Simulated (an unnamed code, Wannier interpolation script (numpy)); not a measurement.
# VRu: Hall response under strain

Aim: follow the Hall conductivities of VRu as the cell is strained.

Program: the unnamed code. Level of theory: PBE, plane waves, spinors with spin–orbit coupling; Wannier interpolation. Results are calculated unless marked as measured.

### Step 1. The structure

It takes space group Pm-3m (No. 221, cubic). The conventional cell has a = 2.990 Å, b = 2.990 Å, c = 2.990 Å, α = 90.00°, β = 90.00°, γ = 90.00°. Nearest to V lie 8 Ru at 2.59 Å. Ru has 8 V at 2.59 Å nearest. Farther neighbours are not listed.

Coordinates:

```cif
data_structure
_symmetry_space_group_name_H-M 'Pm-3m'
_symmetry_Int_Tables_number 221
_cell_length_a 2.9900
_cell_length_b 2.9900
_cell_length_c 2.9900
_cell_angle_alpha 90.000
_cell_angle_beta 90.000
_cell_angle_gamma 90.000
_cell_volume 26.73
loop_
_atom_site_label
_atom_site_type_symbol
_atom_site_symmetry_multiplicity
_atom_site_Wyckoff_symbol
_atom_site_fract_x
_atom_site_fract_y
_atom_site_fract_z
_atom_site_occupancy
V1 V 1 b 0.50000 0.50000 0.50000 1
Ru1 Ru 1 a 0.00000 0.00000 0.00000 1
```

The cell is taken from the Crystallography Open Database. 

### Step 2. The state with spin–orbit coupling, the unnamed code

Anomalous and spin Hall currents need spin–orbit coupling here, so the states are spinors from the start. The run fixes the density and the energy scale for the windows of the Wannier step. With the coupling on, the direction of the moments lowers the symmetry and decides which components may be finite. A path through the zone is solved too, as a test for the model.

Starting order: parallel moments, majority spin along (0.00, 0.00, 1.00).

input.yaml

```yaml
crystal:
  lattice:
    - [2.99, 0.0, 0.0]
    - [0.0, 2.99, 0.0]
    - [0.0, 0.0, 2.99]
  atoms:
    - { symbol: V, position: [0.5, 0.5, 0.5], spin: 1.5, spin_axis: [0.0, 0.0, 1.0] }
    - { symbol: Ru, position: [0.0, 0.0, 0.0], spin: 1.5, spin_axis: [0.0, 0.0, 1.0] }
kpoints:
  mp_grid: { grid: [7, 7, 7] }
  band_path:
    path:
      - [0.0, 0.0, 0.0]
      - [0.0, 0.5, 0.0]
      - [0.5, 0.5, 0.0]
      - [0.0, 0.0, 0.0]
      - [0.5, 0.5, 0.5]
      - [0.0, 0.5, 0.0]
    npoints: 15
scf:
  occupations: { method: fermi_dirac, width: 0.05 }
  n_extra_bands: 25
  max_iter: 120
hamiltonian:
  xc: pbe
  pseudopotentials: { kind: nc_fr }
magnetization:
  noncollinear: true
  spin_orbit: true
basis:
  ecutwfc: 910.0
output:
  write_bands: true
  eigenvalues: true
checkpoint:
  write: ck
```

The run is started by

```
> dft run input.yaml --threads 2 --pin off --max-ram 5120MiB --backend cpu --events-out ev --progress --plain --runs-dir out
```

Numbers of over 12 decimals in the logs are rounded to 6 here.

What it wrote:

```text
Warning: basis.ecutwfc = 910 eV is below the records' recommended 1142.878222 eV, and the density's cutoff is lower with it unless basis.ecutrho_ratio is high enough to keep the records' density cutoff: compare with a run at a higher cutoff
scf.n_extra_bands = 25 over 29 filled bands (N_el = 29.0): the run solves 54 bands
Engine: dft, aarch64-unknown-linux-gnu
Pseudopotentials: kind: nc_fr
[...]
k-point 0: bands = [... 25 lower, 19.0721, 19.1700, 19.2079, 21.7191, 21.7194, 21.9763, 21.9767, 23.1853, ... 21 higher]
  k-point 1: bands = [... 25 lower, 19.0583, 19.2139, 19.2982, 21.3556, 21.6122, 21.8604, 22.1153, 22.5426, ... 21 higher]
  k-point 2: bands = [... 25 lower, 18.9907, 19.6085, 19.6901, 20.4153, 20.6781, 21.3891, 21.4789, 21.8899, ... 21 higher]
  k-point 39: bands = [... 25 lower, 19.0440, 19.0974, 19.1499, 21.5307, 21.5399, 21.5814, 21.5923, 22.5333, ... 21 higher]
[key lines of the parts left out:]
SCF converged after 21 iterations
Magnetization: |M| = 0.5052 μB,  M = (+0.0000, +0.0000, +0.5052) μB
Free energy (F): -4759.052493 eV
Fermi energy:    21.150908 eV
```

It took 62 s on 2 threads of Arm Neoverse V2, shared host; peak memory 0.53 GiB; 2 min of CPU time.

Read from the output:

- Fermi energy: 21.15 eV
- magnetization: 0.5052 μB

The largest moment ends at 0.49 μB, far under the largest typed one.

The cutoff lies under the one recommended for these potentials, to save time; total energies need not be converged at it.

### Step 3. Overlaps and projections

The dense sums are done on a tight-binding model made from this coarse mesh. The frozen window covers the Fermi energy, where the model has to be best; the outer window reaches high to give the trial orbitals states to project on.

Trial orbitals: V 4s, V 4p, V 3d, Ru 5s, Ru 5p and Ru 4d (36 spinor functions). The windows are counted from the Fermi energy of the run before: outer to 44.2 eV above it, frozen to 3.0 eV.

input.yaml, the sections that differ from step 2:

```yaml
kpoints:
  mp_grid: { grid: [7, 7, 7] }
checkpoint:
  read: ck
  post_process_only: true
output:
  wannier:
    kmesh: [5, 5, 5]
    projections:
      - { species: V, l: s, shell: 4 }
      - { species: V, l: p, shell: 4 }
      - { species: V, l: d, shell: 3 }
      - { species: Ru, l: s, shell: 5 }
      - { species: Ru, l: p, shell: 5 }
      - { species: Ru, l: d, shell: 4 }
    seedname: w
    disentanglement:
      window: [12.94, 65.33]
      frozen_window: [12.94, 24.15]
      conv_tol: 1.0e-07
      mix: 1.0
    minimise: true
    conv_tol: 1.0e-05
    max_iter: 1500
    write_tb: true
    ahc: { kmesh: [15, 15, 15], sigma_tolerance_s_per_cm: 10.0 }
# crystal, scf, hamiltonian, magnetization, basis: as in step 2
```

What it wrote:

```text
[...]
V: the file doesn't list 4p, so it is added from the neutral free atom
Ru: the file doesn't list 5p, so it is added from the neutral free atom
[...]
Crystal: 2 atoms, lattice volume = 26.731 Å³
Basis set: ecut = 910 eV, 1743 PW (Γ)
Bands: 54, of which v1, the nominal top of the filled ones, is band 29 counted from 1 (28 counted from 0)
Symmetry: 8 space group operations + 8 with time reversal
[...]
k-point 2: bands = [... 25 lower, 18.9907, 19.6085, 19.6901, 20.4153, 20.6781, 21.3891, 21.4789, 21.8899, ... 21 higher]
  k-point 39: bands = [... 25 lower, 19.0440, 19.0974, 19.1499, 21.5307, 21.5399, 21.5814, 21.5923, 22.5333, ... 21 higher]
Wannier search: line search 1 of at most 1500: gauge-dependent spread (as the search counts it) 16.6351309 Å², largest recent change 7.7e0 Å² and fall left 6.1e-2 Å² against conv_tol 1.0e-5 Å², 0 stops escaped
[key lines of the parts left out:]
Magnetization: |M| = 0.5052 μB,  M = (+0.0000, +0.0000, +0.5052) μB
Free energy (F): -4759.052493 eV
Fermi energy:    21.150908 eV
```

Elapsed: 6.5 min, on 2 threads; peak memory 1.4 GiB.

Numbers from this step:

```
gauge-invariant spread                         : 27.15 Å²
total spread                                   : 32.70 Å²
line searches of the spread                    : 32
subspace iterations                            : 65
mean miss of frozen states between mesh points : 0.002270 eV
```

The run warns that some states missed the solver's threshold; the test on the path below shows whether that reached the model.

### Step 4. Sums over the zone

Now the model is summed over the zone. Several meshes show the convergence; the finer ones use the symmetry of the state to skip equivalent points.

A script picks the subspace from the projections, lowers the spread by a short descent, and takes spin and orbital operators from the orthonormalised projections. Pairs of states closer than 0.02 eV are damped in the spin and orbital sums (the key broadening serves the optics alone). Meshes are rounded to multiples of the Wannier mesh, and the results are averaged over the point group, which imposes its zeros and equalities. The tops of the windows are set anew from the energies on the Wannier mesh. The key l_leaves_out drops the listed p shells from the orbital operator. Vectors are given as (σ_yz, σ_zx, σ_xy). The axis is that of the majority spin, which the programs print as a positive magnetization (up less down electrons); the magnetic moment of electrons points against their spin, so papers that count along it give the other sign.

berry.in

```
seed = w
model = projections
fermi_energy = 21.15091
temperature = 200
threads = 2
electrons = 13
moments = -0.000 0.000 0.493  -0.000 -0.000 -0.047
meshes = 15 15 15  35 35 35  55 55 55
reduce_mesh = true
outer_window = 12.94 65.21
frozen_window = 12.94 24.15
subspace_iterations = 15
spread_steps = 150
start = atomic
l_leaves_out = 2 5  # p shells of the metals
broadening = 0.2
plane = -0.5 -0.0 -0.5  1 0 0  0 0 1
plane_points = 61
node_window = 0.2
node_mesh = 14
tight_binding_limit = true
bands_file = bands.tsv
path = 0 0 0  0 0.5 0  0.5 0.5 0  0 0 0  0.5 0.5 0.5  0 0.5 0
check_window = 1.5
```

The run is started by

```
> python berry.py berry.in
```

What it wrote:

```text
Wannier interpolation of Berry-phase quantities

 bands 86, functions 36, k-points 125 (5 5 5), neighbours 6
 states in the outer window: 64 to 69; frozen: 20 to 22
 subspace: Omega_I = 27.1941 A^2 after 15 iterations; least singular value of the projections 3.55e-02; spread descent 49 steps; share on the trial orbitals 0.9873
 total spread 43.7792 A^2
   n      centre (A)                     spread (A^2)
   1    1.4950    1.4950    1.4950     1.5121
   2    1.4950    1.4950    1.4950     1.5136
   3    1.4950    1.4950    1.4950     1.8570
   4    1.4950    1.4950    1.4950     1.8722
   5    1.4950    1.4950    1.4950     1.8570
   6    1.4950    1.4950    1.4950     1.8722
[...]
sums are averaged over 16 operations of the point group (8 with time reversal)
 Fermi level of the model for 13 electrons at 200 K: 21.1725 eV (+22 meV from the typed one)

 bands on the path within 1.5 eV of the Fermi level: miss against the run's own, r.m.s. 15.5 meV, largest 98 meV (1117 levels)
 model ready after 15 s

 anomalous Hall conductivity at the Fermi level (S/cm)
   mesh            T = 0: yz          zx          xy    |  T: yz          zx          xy       seconds   points summed
   15   15   15          0.0         0.0      -207.8  |         0.0         0.0      -234.0       4.4      3375
   35   35   35          0.0         0.0       -46.5  |         0.0         0.0      -140.9       6.2      5000
   55   55   55          0.0         0.0      -235.1  |         0.0         0.0      -167.2      19.4     15750
 mesh 15 15 15: spin Hall z:xy x:yz y:zx       6.5    -339.7    -215.3; orbital    3806.0    3791.3    3747.6; Nernst   0.000   0.000  -4.863
 mesh 35 35 35: spin Hall z:xy x:yz y:zx     -11.7    -105.0    -185.9; orbital    3942.4    3906.4    3914.5; Nernst   0.000   0.000  -1.642
 mesh 55 55 55: spin Hall z:xy x:yz y:zx      12.1    -266.0    -308.3; orbital    3892.4    3838.1    3851.7; Nernst   0.000   0.000  -1.223
 without the off-diagonal position elements, mesh 35 35 35, at T:         0.0         0.0      -139.3
 largest part removed by the averaging on the shifted mesh 15 15 15 (noise of model and mesh): ahc 148, shc 169, ohc 171

 at the Fermi level, T = 200 K: states below 13.000, density of states 2.670 /eV a cell
 anomalous Nernst conductivity yz zx xy (A/(m K)):     0.000     0.000    -1.223
 plasma energies xx yy zz (eV):    6.240    6.240    6.249
 spin moment of the model (muB):    0.000    0.000    0.578
 orbital moment about the atoms (muB):   0.0000   0.0000  -0.0099
 spin Hall conductivity ((hbar/e) S/cm); rows current, columns field
   x         0.0        0.0        0.0
             0.0        0.0     -266.0
             0.0      308.3        0.0
   y         0.0        0.0      266.0
             0.0        0.0        0.0
          -308.3        0.0        0.0
   z         0.0       12.1        0.0
           -12.1        0.0        0.0
             0.0        0.0        0.0
 orbital (atom-centred) Hall conductivity ((hbar/e) S/cm); rows current, columns field
   x         0.0        0.0        0.0
             0.0        0.0     3838.1
             0.0    -3851.7        0.0
   y         0.0        0.0    -3838.1
             0.0        0.0        0.0
          3851.7        0.0        0.0
   z         0.0     3892.4        0.0
         -3892.4        0.0        0.0
             0.0        0.0        0.0
[...]
curvature map on 61 x 61 points: largest |Omega| x y z (A^2)      262.6        0.0      264.6

 touching points of neighbouring bands within 0.2 eV: 40 found (11 s; the search isn't exhaustive)
    k (fractional)              lower band  E-EF (eV)  Chern number
  -0.2018   0.1551  -0.5000       13      -0.174 line or unresolved
   0.1551  -0.2018  -0.5000       13      -0.174 line or unresolved
  -0.1997   0.5000   0.1583       13      -0.173 line or unresolved
   0.5000  -0.1997   0.1583       13      -0.173 line or unresolved
   0.3853  -0.2100   0.0000       14      -0.179 line or unresolved
  -0.2100   0.3853   0.0000       14      -0.179 line or unresolved
  -0.4610   0.0250  -0.5000        9      -0.067 line or unresolved
   0.0250  -0.4610   0.5000        9      -0.067 line or unresolved
   0.3059   0.2240   0.0000       14       0.022 line or unresolved
   0.2240   0.3059   0.0000       14       0.022 line or unresolved
  -0.4618  -0.4937   0.0000        9      -0.054 line or unresolved
   0.0192   0.2757   0.2349       14       0.113 line or unresolved
   0.2757   0.0192   0.2349       14       0.113 line or unresolved
   0.1494   0.0000  -0.2521       15       0.102 line or unresolved
   0.0000   0.1494  -0.2521       15       0.102 line or unresolved
   0.3959  -0.2089   0.0000       14      -0.196 line or unresolved
  -0.2089   0.3959   0.0000       14      -0.196 line or unresolved
   0.1555   0.2259   0.0000       13      -0.011 line or unresolved
   0.2259   0.1555   0.0000       13      -0.011 line or unresolved
  -0.0394  -0.4671  -0.5000        9      -0.008 line or unresolved
  -0.4671  -0.0394   0.5000        9      -0.008 line or unresolved
   0.1601  -0.1936   0.0000       13       0.109 line or unresolved
  -0.1936   0.1601   0.0000       13       0.109 line or unresolved
  -0.1504   0.0000   0.2943       14      -0.107       -1
   0.0000  -0.1504   0.2943       14      -0.107       -1
  -0.4681  -0.4780   0.0000        9      -0.050 line or unresolved
   0.0000   0.1181  -0.4078       16       0.102 line or unresolved
   0.1997  -0.5000  -0.1583       13      -0.173 line or unresolved
  -0.5000   0.1997  -0.1583       13      -0.173 line or unresolved
   0.2757  -0.0192  -0.2349       14       0.113 line or unresolved
  -0.0192   0.2757  -0.2349       14       0.113 line or unresolved
  -0.2769   0.0000   0.2303       14       0.097 line or unresolved
   0.0000  -0.2769   0.2303       14       0.097 line or unresolved
   0.0700   0.0060  -0.5000       16      -0.035 line or unresolved
   0.0060   0.0700  -0.5000       16      -0.035 line or unresolved
   0.2191   0.3589  -0.1248       13      -0.011 line or unresolved
   0.3589   0.2191  -0.1248       13      -0.011 line or unresolved
   0.1486  -0.2497   0.0000       15       0.114 line or unresolved
  -0.2497   0.1486   0.0000       15       0.114 line or unresolved
   0.2088  -0.1426  -0.5000       13      -0.179 line or unresolved

 done after 68 s
```

It took 68 s on 2 threads; peak memory 0.57 GiB.

Counting electrons on the dense mesh moves the Fermi energy by +22 meV from the typed one; the mesh and smearing of the self-consistent run and the miss of the model all enter. All sums of the script use the moved value.

The model follows the run's bands within 1.5 eV of the Fermi energy to 16 meV r.m.s. and 98 meV at worst, inside the 50 and 400 meV that were set as limits.

On the meshes from coarse to fine the Hall conductivity along the spin axis at 200 K reads -234, -141 and -167 S/cm. The last step changes it by about 16 %, so the sum is not converged.

On the meshes from coarse to fine the spin Hall component z:xy at 200 K reads 6, -12 and 12 (hbar/e) S/cm. The value is small, and the last step changes it by about 24.

T = 200 K, mesh [55, 55, 55]. The anomalous Hall conductivity, xy by shift of the Fermi energy, zero at the neutral filling:

shift of the Fermi energy (eV), anomalous Hall conductivity, xy (S/cm) and a bar from the least value:
```
    -1.50         73 #########################
    -1.40        -13 ########################
    -1.35        -94 ########################
    -1.25          0 ########################
    -1.20         76 #########################
    -1.10         27 #########################
    -1.00          7 ########################
    -0.95          8 ########################
    -0.85          4 ########################
    -0.75          6 ########################
    -0.70         14 ########################
    -0.60         94 #########################
    -0.55        118 #########################
    -0.45         86 #########################
    -0.35        141 #########################
    -0.30         73 #########################
    -0.20       -232 #######################
    -0.10       -647 ###################
    -0.05       -514 ####################
     0.00       -167 #######################
     0.05        244 ##########################
     0.10        417 ###########################
     0.20       -150 #######################
     0.30        -47 ########################
     0.35        -95 ########################
     0.45       -361 ######################
     0.55       -135 #######################
     0.60       -571 ####################
     0.70        425 ############################
     0.75        283 ##########################
     0.85         26 #########################
     0.95        605 #############################
     1.00        474 ############################
     1.10        143 #########################
     1.20        757 ##############################
     1.25        164 ##########################
     1.35      -2562 #####
     1.40      -3249 
     1.50       -418 #####################
```

T = 200 K, mesh [55, 55, 55]. Table of spin Hall conductivity, z:xy by shift of the Fermi energy, zero at the neutral filling:

shift of the Fermi energy (eV), spin Hall conductivity, z:xy ((hbar/e) S/cm) and a bar from the least value:
```
    -1.50         11 ###########
    -1.35         55 ##############
    -1.20         21 ###########
    -1.05        -15 #########
    -0.95        -25 #########
    -0.80        -28 ########
    -0.65        -51 #######
    -0.50        -78 #####
    -0.35          3 ##########
    -0.20        135 ###################
    -0.05        179 #####################
     0.00         12 ###########
     0.05        -20 #########
     0.20        172 #####################
     0.35        148 ###################
     0.50        301 #############################
     0.65        317 ##############################
     0.80        262 ###########################
     0.95        144 ###################
     1.05         94 ################
     1.20        -19 #########
     1.35       -119 ###
     1.50       -161
```

### Step 5. The state with spin–orbit coupling, the unnamed code

The cell is changed (axial strain -0.040, counted from the unstrained cell), and the chain is run anew.

Starting order: parallel moments, majority spin along (0.00, 0.00, 1.00).

The cell differs from the one that the last finished run ended in (a 2.990 → 3.052 Å, b 2.990 → 3.052 Å, c 2.990 → 2.870 Å).

input.yaml, the sections that differ from step 3:

```yaml
crystal:
  lattice:
    - [3.05165597, 0.0, 0.0]
    - [0.0, 3.05165597, 0.0]
    - [0.0, 0.0, 2.8704]
  atoms:
    - { symbol: V, position: [0.5, 0.5, 0.5], spin: 1.5, spin_axis: [0.0, 0.0, 1.0] }
    - { symbol: Ru, position: [0.0, 0.0, 0.0], spin: 1.5, spin_axis: [0.0, 0.0, 1.0] }
kpoints:
  mp_grid: { grid: [7, 7, 7] }
  band_path:
    path:
      - [0.0, 0.0, 0.0]
      - [0.0, 0.5, 0.0]
      - [0.5, 0.5, 0.0]
      - [0.0, 0.0, 0.0]
      - [0.0, 0.0, 0.5]
      - [0.0, 0.5, 0.5]
    npoints: 15
output:
  write_bands: true
  eigenvalues: true
checkpoint:
  write: ck
# scf, hamiltonian, magnetization, basis: as in step 3
```

The run is started by

```
> dft run input.yaml --threads 2 --pin off --max-ram 5120MiB --backend cpu --events-out ev --progress --plain --runs-dir out
```

What it wrote:

```text
[...]
Crystal: 2 atoms, lattice volume = 26.731 Å³
Basis set: ecut = 910 eV, 1655 PW (Γ)
Bands: 54, of which v1, the nominal top of the filled ones, is band 29 counted from 1 (28 counted from 0)
Symmetry: 8 space group operations + 8 with time reversal
[...]
k-points: 40 of 343 (time reversal used)
[...]
k-point 0: bands = [... 25 lower, 19.2907, 19.3277, 19.4093, 21.3844, 21.6406, 22.0517, 22.2234, 23.2469, ... 21 higher]
  k-point 1: bands = [... 25 lower, 19.1415, 19.2071, 19.2676, 21.6125, 21.6758, 21.8456, 21.8678, 22.4938, ... 21 higher]
  k-point 2: bands = [... 25 lower, 18.9389, 19.3311, 19.4083, 20.6980, 20.8690, 21.2699, 21.3561, 21.5698, ... 21 higher]
  k-point 39: bands = [... 25 lower, 18.9537, 19.0352, 19.2660, 21.3353, 21.3676, 21.7455, 21.8178, 22.4853, ... 21 higher]
[key lines of the parts left out:]
SCF converged after 23 iterations
Magnetization: |M| = 0.3568 μB,  M = (+0.0000, +0.0000, +0.3568) μB
Free energy (F): -4759.021180 eV
Fermi energy:    21.133555 eV
```

Wall time 61 s (2 threads); peak memory 0.53 GiB; 2 min of CPU time.

This step gave:

| Quantity | Value |
| --- | --- |
| Fermi energy | 21.13 eV |
| magnetization | 0.3568 μB |

The largest moment ends at 0.32 μB, far under the largest typed one.

[end of part 1 of 3]

[Logs and program files are shortened in this print: banners, set-up blocks, solver, clock and traceback lines can be left out without a mark of their own.]

[Logs are printed without paths, hosts, clocks, repeated set-up lines and the standing remarks that a program may print on its own settings, such as how far it seeks lower states.]

[Hosts, paths, dates, database ids (printed as entryN), source tags and the programs' standing remarks are cut or masked in the printed files.]

[Where a cell is said to come from a database of computed structures, the database is the Materials Project.]

[Lattice constants of own cells that a recipe calls measured were typed without a cited source.]
